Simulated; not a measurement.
**KBr (Fm-3m): V_Br, q = 0**

How does the lattice of KBr (Fm-3m) respond to V_Br at charge 0, and which states lie at the filling edge? The model is a cell of 54 host atoms with 1 Br taken out.

Calculated with an electronic-structure code; plane-wave PAW DFT, PBEsol and HSE06; relaxation and single points of a defect supercell.

Most raw output is cut from this account.

In doubt: a hybrid run on one k-point (steps 3, 4), which bears on gaps, levels and energies.

### 1. The structure

The cell holds 53 atoms: 27 K and 26 Br. Cell: a = 13.895 Å, b = 13.895 Å, c = 13.895 Å, α = 60.0°, β = 60.0°, γ = 60.0°. It derives from KBr (space group Fm-3m). Nearest the centre at fractional (0.500, 0.500, 0.500): K46 at 3.27 Å, K50 at 3.27 Å, K34 at 3.27 Å, K28 at 3.27 Å, K44 at 3.27 Å, K32 at 3.27 Å, Br10 at 4.63 Å, Br22 at 4.63 Å.

Structure file:

```xyz
53
Lattice="0.0000 9.8249 9.8249 9.8249 0.0000 9.8249 9.8249 9.8249 0.0000" Properties=species:S:1:pos:R:3 pbc="T T T"
K     0.0000    0.0000    0.0000
Br    3.2750    3.2750    3.2750
K     3.2750    3.2750    0.0000
Br    6.5499    6.5499    3.2750
K     6.5499    6.5499    0.0000
Br    9.8249    9.8249    3.2750
K     3.2750    0.0000    3.2750
Br    6.5499    3.2750    6.5499
K     6.5499    3.2750    3.2750
Br    9.8249    6.5499    6.5499
K     9.8249    6.5499    3.2750
Br   13.0999    9.8249    6.5499
K     6.5499    0.0000    6.5499
Br    9.8249    3.2750    9.8249
K     9.8249    3.2750    6.5499
Br   13.0999    6.5499    9.8249
K    13.0999    6.5499    6.5499
Br   16.3748    9.8249    9.8249
K     0.0000    3.2750    3.2750
Br    3.2750    6.5499    6.5499
K     3.2750    6.5499    3.2750
Br    6.5499    9.8249    6.5499
K     6.5499    9.8249    3.2750
Br    9.8249   13.0999    6.5499
K     3.2750    3.2750    6.5499
Br    6.5499    6.5499    9.8249
K     6.5499    6.5499    6.5499
K     9.8249    9.8249    6.5499
Br   13.0999   13.0999    9.8249
K     6.5499    3.2750    9.8249
Br    9.8249    6.5499   13.0999
K     9.8249    6.5499    9.8249
Br   13.0999    9.8249   13.0999
K    13.0999    9.8249    9.8249
Br   16.3748   13.0999   13.0999
K     0.0000    6.5499    6.5499
Br    3.2750    9.8249    9.8249
K     3.2750    9.8249    6.5499
Br    6.5499   13.0999    9.8249
K     6.5499   13.0999    6.5499
Br    9.8249   16.3748    9.8249
K     3.2750    6.5499    9.8249
Br    6.5499    9.8249   13.0999
K     6.5499    9.8249    9.8249
Br    9.8249   13.0999   13.0999
K     9.8249   13.0999    9.8249
Br   13.0999   16.3748   13.0999
K     6.5499    6.5499   13.0999
Br    9.8249    9.8249   16.3748
K     9.8249    9.8249   13.0999
Br   13.0999   13.0999   16.3748
K    13.0999   13.0999   13.0999
Br   16.3748   16.3748   16.3748
```

Known beforehand: the electronic dielectric constant, 2.62, and the static one, 5.31, from a response run on this crystal (DFPT, PBEsol) at that run's own cell.

The cell's shortest repeat is 13.9 Å.

The run is spin-polarised, with the moment locked to 1 μB.

### 2. Geometry, PBEsol

Random displacements of about 0.05 Å break the site symmetry at the start, so that the relaxation can reach a distorted minimum if there is one. Forces are taken at one point at (¼, ¼, ¼). The electron count is odd, so at least one spin is unpaired; this run locks the moment at 1 μB.

q0_M1.relax/input.yaml reads:

```yaml
crystal:
  lattice:
    - [0.0, 3.27496591, 3.27496591]
    - [3.27496591, 0.0, 3.27496591]
    - [3.27496591, 3.27496591, 0.0]
  atoms:
    - { symbol: K, position: [0.0, 0.0, 0.0] }
    - { symbol: Br, position: [0.5, 0.5, 0.5] }
  supercell: [3, 3, 3]
  defects: [{ vacancy: 27 }]
basis:
  ecutwfc: 420
  xc_grid: 2
hamiltonian:
  xc: pbesol
  pseudopotentials: { kind: paw, paw: { folder: soft_1 }, xc_functional: pbe }
kpoints:
  mp_grid: { grid: [1, 1, 1], shift: [0.25, 0.25, 0.25] }
magnetization:
  spin_polarized: true
  initial_magnetization: 1
  spin_locking: { lock_magnetization: hard }
scf:
  occupations: { method: fixed }
  max_iter: 100
output:
  forces: true
  charged_corrections:
    epsilon: 2.62
    static_epsilon: 5.31
    defect_position: [0.5, 0.5, 0.5]
relax:
  f_tol: 0.02
  max_steps: 60
  random_displacement: { amplitude: 0.05, seed: 6244 }
checkpoint:
  write: "../q0_M1.relax.run"
  compress: false
  write_wavefunctions: true
  write_every: 100000
```

Run with:

```sh
> dft run input.yaml --threads 4 --pin off --max-ram 14131MiB --backend cpu --events-out ev --progress --plain --runs-dir out
```

The job ended after 2.6 min (4 threads of Arm Neoverse V1, shared host; peak memory 5 GiB; 10 min of CPU time).

The steps of the relaxation:

```csv
step,energy less that of the first step (eV),largest force component (eV/Å)
1,0.0000,0.1224
2,-0.0838,0.0579
3,-0.1082,0.0033
```

The atoms that moved most (Å, from the sites as typed, ahead of the random displacement, the mean shift of all atoms taken out):

```csv
atom,dx,dy,dz,length
K46,-0.002,0.038,0.001,0.038
K34,0.037,0.001,0.001,0.037
K28,0.000,0.002,-0.037,0.037
K50,-0.001,0.002,0.036,0.036
K44,-0.036,-0.002,-0.002,0.036
K32,-0.001,-0.034,-0.002,0.035
Br24,-0.001,-0.006,0.008,0.010
Br16,-0.007,0.006,0.000,0.009
```

The largest force component ends at 0.0033 eV/Å, within the tolerance of 0.02 eV/Å. The energy fell by 0.11 eV, counted from the randomly displaced start.

The atoms nearest to the centre after the run:

```csv
atom,distance (Å)
K34,3.309
K50,3.310
K46,3.311
K32,3.312
K28,3.313
K44,3.314
Br29,4.619
Br24,4.621
Br45,4.621
Br12,4.621
Br33,4.621
Br16,4.622
Br39,4.624
Br31,4.626
Br43,4.626
Br10,4.628
```

### 3. Geometry, HSE06

A change of functional changes the forces, most of all where a carrier localises, so the structure is relaxed again under HSE06.

The sampling is now the zone centre alone.

q0_M1.hrelax/input.yaml reads:

```yaml
crystal:
  checkpoint: "../q0_M1.relax.run"
  host: checkpoint
basis:
  ecutwfc: 420
  xc_grid: 2
hamiltonian:
  xc: hse06
  pseudopotentials: { kind: paw, paw: { folder: soft_1 } }
kpoints:
  mp_grid: { grid: [1, 1, 1] }
magnetization:
  spin_polarized: true
  initial_magnetization: 1
  spin_locking: { lock_magnetization: hard }
scf:
  occupations: { method: fixed }
  max_iter: 100
output:
  forces: true
  charged_corrections:
    epsilon: 2.62
    static_epsilon: 5.31
    defect_position: [0.5, 0.5, 0.5]
relax:
  f_tol: 0.03
  max_steps: 40
  escape_saddle: false
checkpoint:
  read: "../q0_M1.relax.run"
  write: "../q0_M1.hrelax.run"
  compress: false
  write_wavefunctions: true
  write_every: 100000
```

Run time: 12 min. Hardware: 4 threads; peak memory 4.3 GiB; 46 min of CPU time.

Relaxation path:

```csv
step,energy less that of the first step (eV),largest force component (eV/Å)
1,0.0000,0.0593
2,-0.0067,0.0118
```

The atoms that moved most (Å):

```csv
atom,dx,dy,dz,length
K46,0.001,-0.038,-0.001,0.038
K34,-0.037,0.000,0.000,0.037
K28,0.000,-0.001,0.037,0.037
K50,0.000,-0.001,-0.037,0.037
K44,0.037,0.001,0.001,0.037
K32,0.001,0.036,0.001,0.036
Br49,0.000,0.000,-0.016,0.016
Br41,0.000,-0.016,0.000,0.016
```

The largest force component ends at 0.0118 eV/Å, within the tolerance of 0.03 eV/Å. The energy fell by 0.01 eV.

Neighbours of the ideal centre at the end:

```csv
atom,distance (Å)
K34,3.272
K46,3.273
K50,3.273
K28,3.276
K32,3.276
K44,3.278
Br29,4.619
Br45,4.621
Br33,4.621
Br12,4.622
Br24,4.622
Br16,4.623
Br39,4.625
Br31,4.626
Br43,4.626
Br10,4.627
```

### 4. Levels and charges at this geometry

The energy is taken again at one point at (¼, ¼, ¼), on the same structure. This run also reports how far each state near the gap is spread, and the spin density at the nuclei.

The sampling is now one point at (¼, ¼, ¼).

q0_M1.hybq/input.yaml reads:

```yaml
crystal:
  checkpoint: "../q0_M1.hrelax.run"
  host: checkpoint
basis:
  ecutwfc: 420
  xc_grid: 2
hamiltonian:
  xc: hse06
  pseudopotentials: { kind: paw, paw: { folder: soft_1 } }
kpoints:
  mp_grid: { grid: [1, 1, 1], shift: [0.25, 0.25, 0.25] }
magnetization:
  spin_polarized: true
  initial_magnetization: 1
  spin_locking: { lock_magnetization: hard }
scf:
  occupations: { method: fixed }
  max_iter: 100
output:
  forces: true
  charged_corrections:
    epsilon: 2.62
    static_epsilon: 5.31
    defect_position: [0.5, 0.5, 0.5]
  eigenvalues: true
  eigenstates: { localisation: true }
  populations: true
  efg: {}
  write_density: true
  write_potential: true
  volumetric_format: npy
checkpoint:
  read: "../q0_M1.hrelax.run"
  write: "../q0_M1.hybq.run"
  compress: false
  write_wavefunctions: false
  write_every: 100000
```

The job ended after 20 min (4 threads; peak memory 7.1 GiB; 79 min of CPU time).

Under HSE06 at one point at (¼, ¼, ¼) the largest force component on this structure is 0.03 eV/Å.

States next to the filling edge at the first k-point, on the run's own zero (eigenstates.tsv). The participation number counts the atoms that a state is spread over, of 53; bands count from 0.

```csv
spin,band,energy (eV),occupation,participation,largest share on,share
down,206,0.023,1.00,26.3,Br24,0.05
down,207,0.056,1.00,27.1,Br2,0.06
down,208,0.056,1.00,27.1,Br53,0.06
down,209,0.129,1.00,28.3,Br2,0.05
down,210,0.209,1.00,28.0,Br4,0.04
down,211,0.209,1.00,28.0,Br35,0.04
down,212,5.594,0.00,14.8,K32,0.10
down,213,6.478,0.00,39.0,K32,0.05
down,214,7.174,0.00,44.0,K28,0.04
down,215,7.375,0.00,23.4,K28,0.08
down,216,7.375,0.00,23.4,K32,0.09
up,207,0.054,1.00,26.7,Br2,0.06
up,208,0.054,1.00,26.7,Br53,0.06
up,209,0.126,1.00,28.1,Br2,0.05
up,210,0.207,1.00,27.9,Br4,0.04
up,211,0.207,1.00,27.9,Br35,0.04
up,212,4.709,1.00,8.7,K32,0.14
up,213,6.303,0.00,51.0,K28,0.02
up,214,7.087,0.00,34.5,K32,0.05
up,215,7.225,0.00,18.0,K44,0.10
up,216,7.225,0.00,18.0,K32,0.10
up,217,7.488,0.00,45.6,K32,0.04
```

Under HSE06 at one point at (¼, ¼, ¼), the highest filled state is spin up, spread over 9 of 53 atoms, and the lowest empty one, 0.89 eV above it, is spin down, spread over 15 of 53 atoms.

Valence electrons by atom (Löwdin), nearest atoms first, with the excess over far atoms of the same element, which can also hold differences between inequivalent host sites (the log counts sites from 0):

```csv
atom,distance from the centre (Å),electrons,excess
K34,3.27,8.339,0.074
K46,3.27,8.339,0.074
K50,3.27,8.339,0.074
K28,3.28,8.339,0.074
K32,3.28,8.339,0.075
K44,3.28,8.339,0.075
Br29,4.62,7.693,0.003
Br45,4.62,7.693,0.003
```

The largest moments in the atoms' spheres: K32 0.02, K50 0.02, K44 0.02, K28 0.02, K34 0.02, K46 0.02 μB.

Contact couplings A = (2/3) μ0 ge μB gN μN ρs / (2S h), for each element's most abundant magnetic isotope:

```csv
atom,isotope,distance from the centre (Å),contact spin density (e/Å³),A (MHz)
Br43,79Br,4.63,0.361,60.1
Br16,79Br,4.62,0.361,60.1
Br31,79Br,4.63,0.361,60.1
Br24,79Br,4.62,0.361,60.1
Br39,79Br,4.62,0.361,60.1
Br12,79Br,4.62,0.361,60.1
Br26,79Br,4.63,0.315,52.5
Br22,79Br,4.63,0.315,52.5
Br45,79Br,4.62,0.315,52.5
Br10,79Br,4.63,0.315,52.5
```

Spin density in the ac plane at fractional y = 0.500, through the centre, with atoms of Br within 0.45 Å of it.

Ten even steps from '0' (-0.01 × 1e-2 e/Å³) to '9' (2.78 × 1e-2 e/Å³), each cell a mean:
```
000000000000000000000000000000000000000
000000000000000000000000000000000000000
000000000000000000000000000000000000000
000000000000000000000000000000000000000
000000000000000000000000000000000000000
000000000000000000000000000000000000000
000000000000001110000000000000000000000
000000000000112222211000000000000000000
000000000001223444433210000000000000000
000000000001234667765432100000000000000
000000000001235678988754210000000000000
000000000000124678999876421000000000000
000000000000012467899987532100000000000
000000000000001245678887542100000000000
000000000000000113456666542110000000000
000000000000000001123344332100000000000
000000000000000000001112111000000000000
000000000000000000000000000000000000000
000000000000000000000000000000000000000
000000000000000000000000000000000000000
000000000000000000000000000000000000000
000000000000000000000000000000000000000
000000000000000000000000000000000000000
000000000000000000000000000000000000000
```
Columns run along a (13.9 Å), rows up along c (13.9 Å). Atoms in or near the plane, at fractional coordinates: Br at (0.17, 0.17), Br at (0.17, 0.50), Br at (0.17, 0.83), Br at (0.50, 0.17), Br at (0.50, 0.83), Br at (0.83, 0.17), Br at (0.83, 0.50), Br at (0.83, 0.83).

Valence density in the ac plane at fractional y = 0.500, through the centre, with atoms of Br within 0.45 Å of it. It is the smooth field of the valence electrons, not physical close to the nuclei.

Values in units of 1e-1 e/Å³, 13 rows by 16 columns, each cell a mean:
```
0.4 1.5 1.4 0.4 0.1 0.3 1.1 1.7 0.6 0.2 0.2 0.7 1.8 1.0 0.2 0.1
0.6 6.1 8.0 5.3 0.6 0.3 3.4 8.9 6.6 1.4 0.2 1.5 8.5 7.2 3.1 0.3
0.2 2.6 6.9 9.2 2.6 0.3 1.1 6.7 8.1 5.2 0.5 0.5 5.0 6.9 8.2 1.1
0.2 0.2 1.3 2.8 1.3 0.3 0.2 0.7 2.6 2.0 0.4 0.1 0.4 1.9 2.5 0.8
0.3 0.6 0.5 0.2 0.2 0.1 0.1 0.2 0.2 0.2 0.2 0.4 0.7 0.4 0.2 0.2
0.7 4.9 7.3 2.8 0.3 0.1 0.2 0.2 0.2 0.1 0.2 1.5 6.8 6.1 1.4 0.2
0.4 4.4 6.4 8.6 2.0 0.2 0.2 0.3 0.3 0.2 0.2 0.9 7.2 5.6 7.3 0.8
0.2 0.5 3.4 5.9 2.1 0.3 0.1 0.2 0.2 0.2 0.1 0.2 1.1 4.9 5.0 1.0
0.2 0.3 0.3 0.4 0.3 0.2 0.3 0.3 0.2 0.1 0.1 0.2 0.3 0.3 0.4 0.3
0.6 3.1 4.0 1.0 0.2 0.3 2.0 4.5 1.9 0.3 0.2 1.2 4.1 3.0 0.5 0.1
0.5 6.0 6.9 7.2 1.2 0.3 3.0 8.7 6.9 2.9 0.3 1.3 8.7 6.0 5.4 0.5
0.2 1.2 6.2 8.4 2.6 0.3 0.5 4.5 8.2 4.8 0.5 0.3 2.6 7.4 7.1 1.2
0.2 0.2 0.4 1.0 0.7 0.2 0.1 0.3 0.9 0.9 0.3 0.1 0.2 0.6 1.0 0.5
```
Columns run along a (13.9 Å), rows up along c (13.9 Å). Atoms in or near the plane, at fractional coordinates: Br at (0.17, 0.17), Br at (0.17, 0.50), Br at (0.17, 0.83), Br at (0.50, 0.17), Br at (0.50, 0.83), Br at (0.83, 0.17), Br at (0.83, 0.50), Br at (0.83, 0.83).

Electrostatic potential energy in the ac plane at fractional y = 0.500, through the centre, with atoms of Br within 0.45 Å of it. With pseudopotentials it is smooth inside the atoms' cores, unlike the true potential.

Ten even steps from '0' (-56 eV) to '9' (8 eV), each cell a mean:
```
999999999999999999999999999999999999999
999999999999999999999999999999999999999
999853469999999985347999999998534699999
999840004899999984000489999998400048999
999984101699999998410169999999841016999
999999766799999999976679999999997668999
999999999999999999999999999999999999999
999999999999999999999999999999999999999
999999999999999999999999999999999999999
999999999999999999999999999999999999999
999853469999999999999999999998534799999
999840004899999999999999999998400048999
999984101699999999999999999999841016999
999999766799999999999999999999997668999
999999999999999999999999999999999999999
999999999999999999999999999999999999999
999999999999999999999999999999999999999
999999999999999999999999999999999999999
999853469999999985346999999998534699999
999840004899999984000489999998400048999
999984101699999998410169999999841016999
999999766799999999976679999999997668999
999999999999999999999999999999999999999
999999999999999999999999999999999999999
```
Columns run along a (13.9 Å; values clipped at the 3rd and 97th percentile), rows up along c (13.9 Å). Atoms in or near the plane, at fractional coordinates: Br at (0.17, 0.17), Br at (0.17, 0.50), Br at (0.17, 0.83), Br at (0.50, 0.17), Br at (0.50, 0.83), Br at (0.83, 0.17), Br at (0.83, 0.50), Br at (0.83, 0.83).

From the caveats of place-levels on the HSE06 run of this state at one point at (¼, ¼, ¼), each cut to its opening words:

- charge 0 (1 μB): its alignment with the host at atomic sites is doubtful: the cell is too small to show whether the defect's potential has decayed: take a larger one
- charge 0 (1 μB): flagged: stability check not made

### 5. What came out

* charge: 0
* total moment: 1.00 μB, locked in the input
* energy gained in the first finished relaxation of this state as set up: 0.11 eV, from the randomly displaced start
* largest displacement from the ideal sites (HSE06): 0.01 Å, counted against the far atoms
* atoms nearest to the centre (HSE06): K 3.27, K 3.27, K 3.27, K 3.28, K 3.28, K 3.28 Å
* highest filled state at the first k-point: spin up, spread over 9 of 53 atoms
* lowest empty state at the first k-point: 0.89 eV above it, spin down, spread over 15 of 53 atoms
* largest moment in an atom's sphere: 0.02 μB on K32, 3.3 Å from the centre; 5 others come within a tenth of that
* largest contact hyperfine coupling: 60 MHz (79Br, Br43)

At charge 0 the cell relaxes by 0.11 eV from its start (a figure that depends in part on that start) in its first finished relaxation; after the last one (HSE06) atoms stand up to 0.01 Å from the ideal sites; at the first k-point the highest filled state is spread over 9 of 53 atoms and the lowest empty one lies 0.89 eV above it. place-levels (HSE06) holds charge 0 at 1 μB, and puts (+1/0) at 4.44 eV and (0/−1) at 5.58 eV above the valence top, with a gap of 5.67 eV. The energy fell by 0.108 eV from the randomly displaced start; against the sites as typed, K46 ends farthest off, by 0.04 Å, once the mean shift is taken out. Under HSE06, from the first step to the last the energy fell by 0.007 eV, and the largest move was 0.038 Å (K46 and 1 other atom alike). Limits: one k-point off the zone centre stands for the whole zone.

[Logs are printed without paths, hosts, clocks, repeated set-up lines and the standing remarks that a program may print on its own settings, such as how far it seeks lower states.]

[Hosts, paths, dates, database ids (printed as entryN), source tags and the programs' standing remarks are cut or masked in the printed files.]

[A defect's name tells the site on which it was built; relaxed atoms can leave that site.]

[For some hosts the program warned that the k-mesh of the response run may be too coarse for force constants and the static dielectric constant; such warnings are not shown here.]
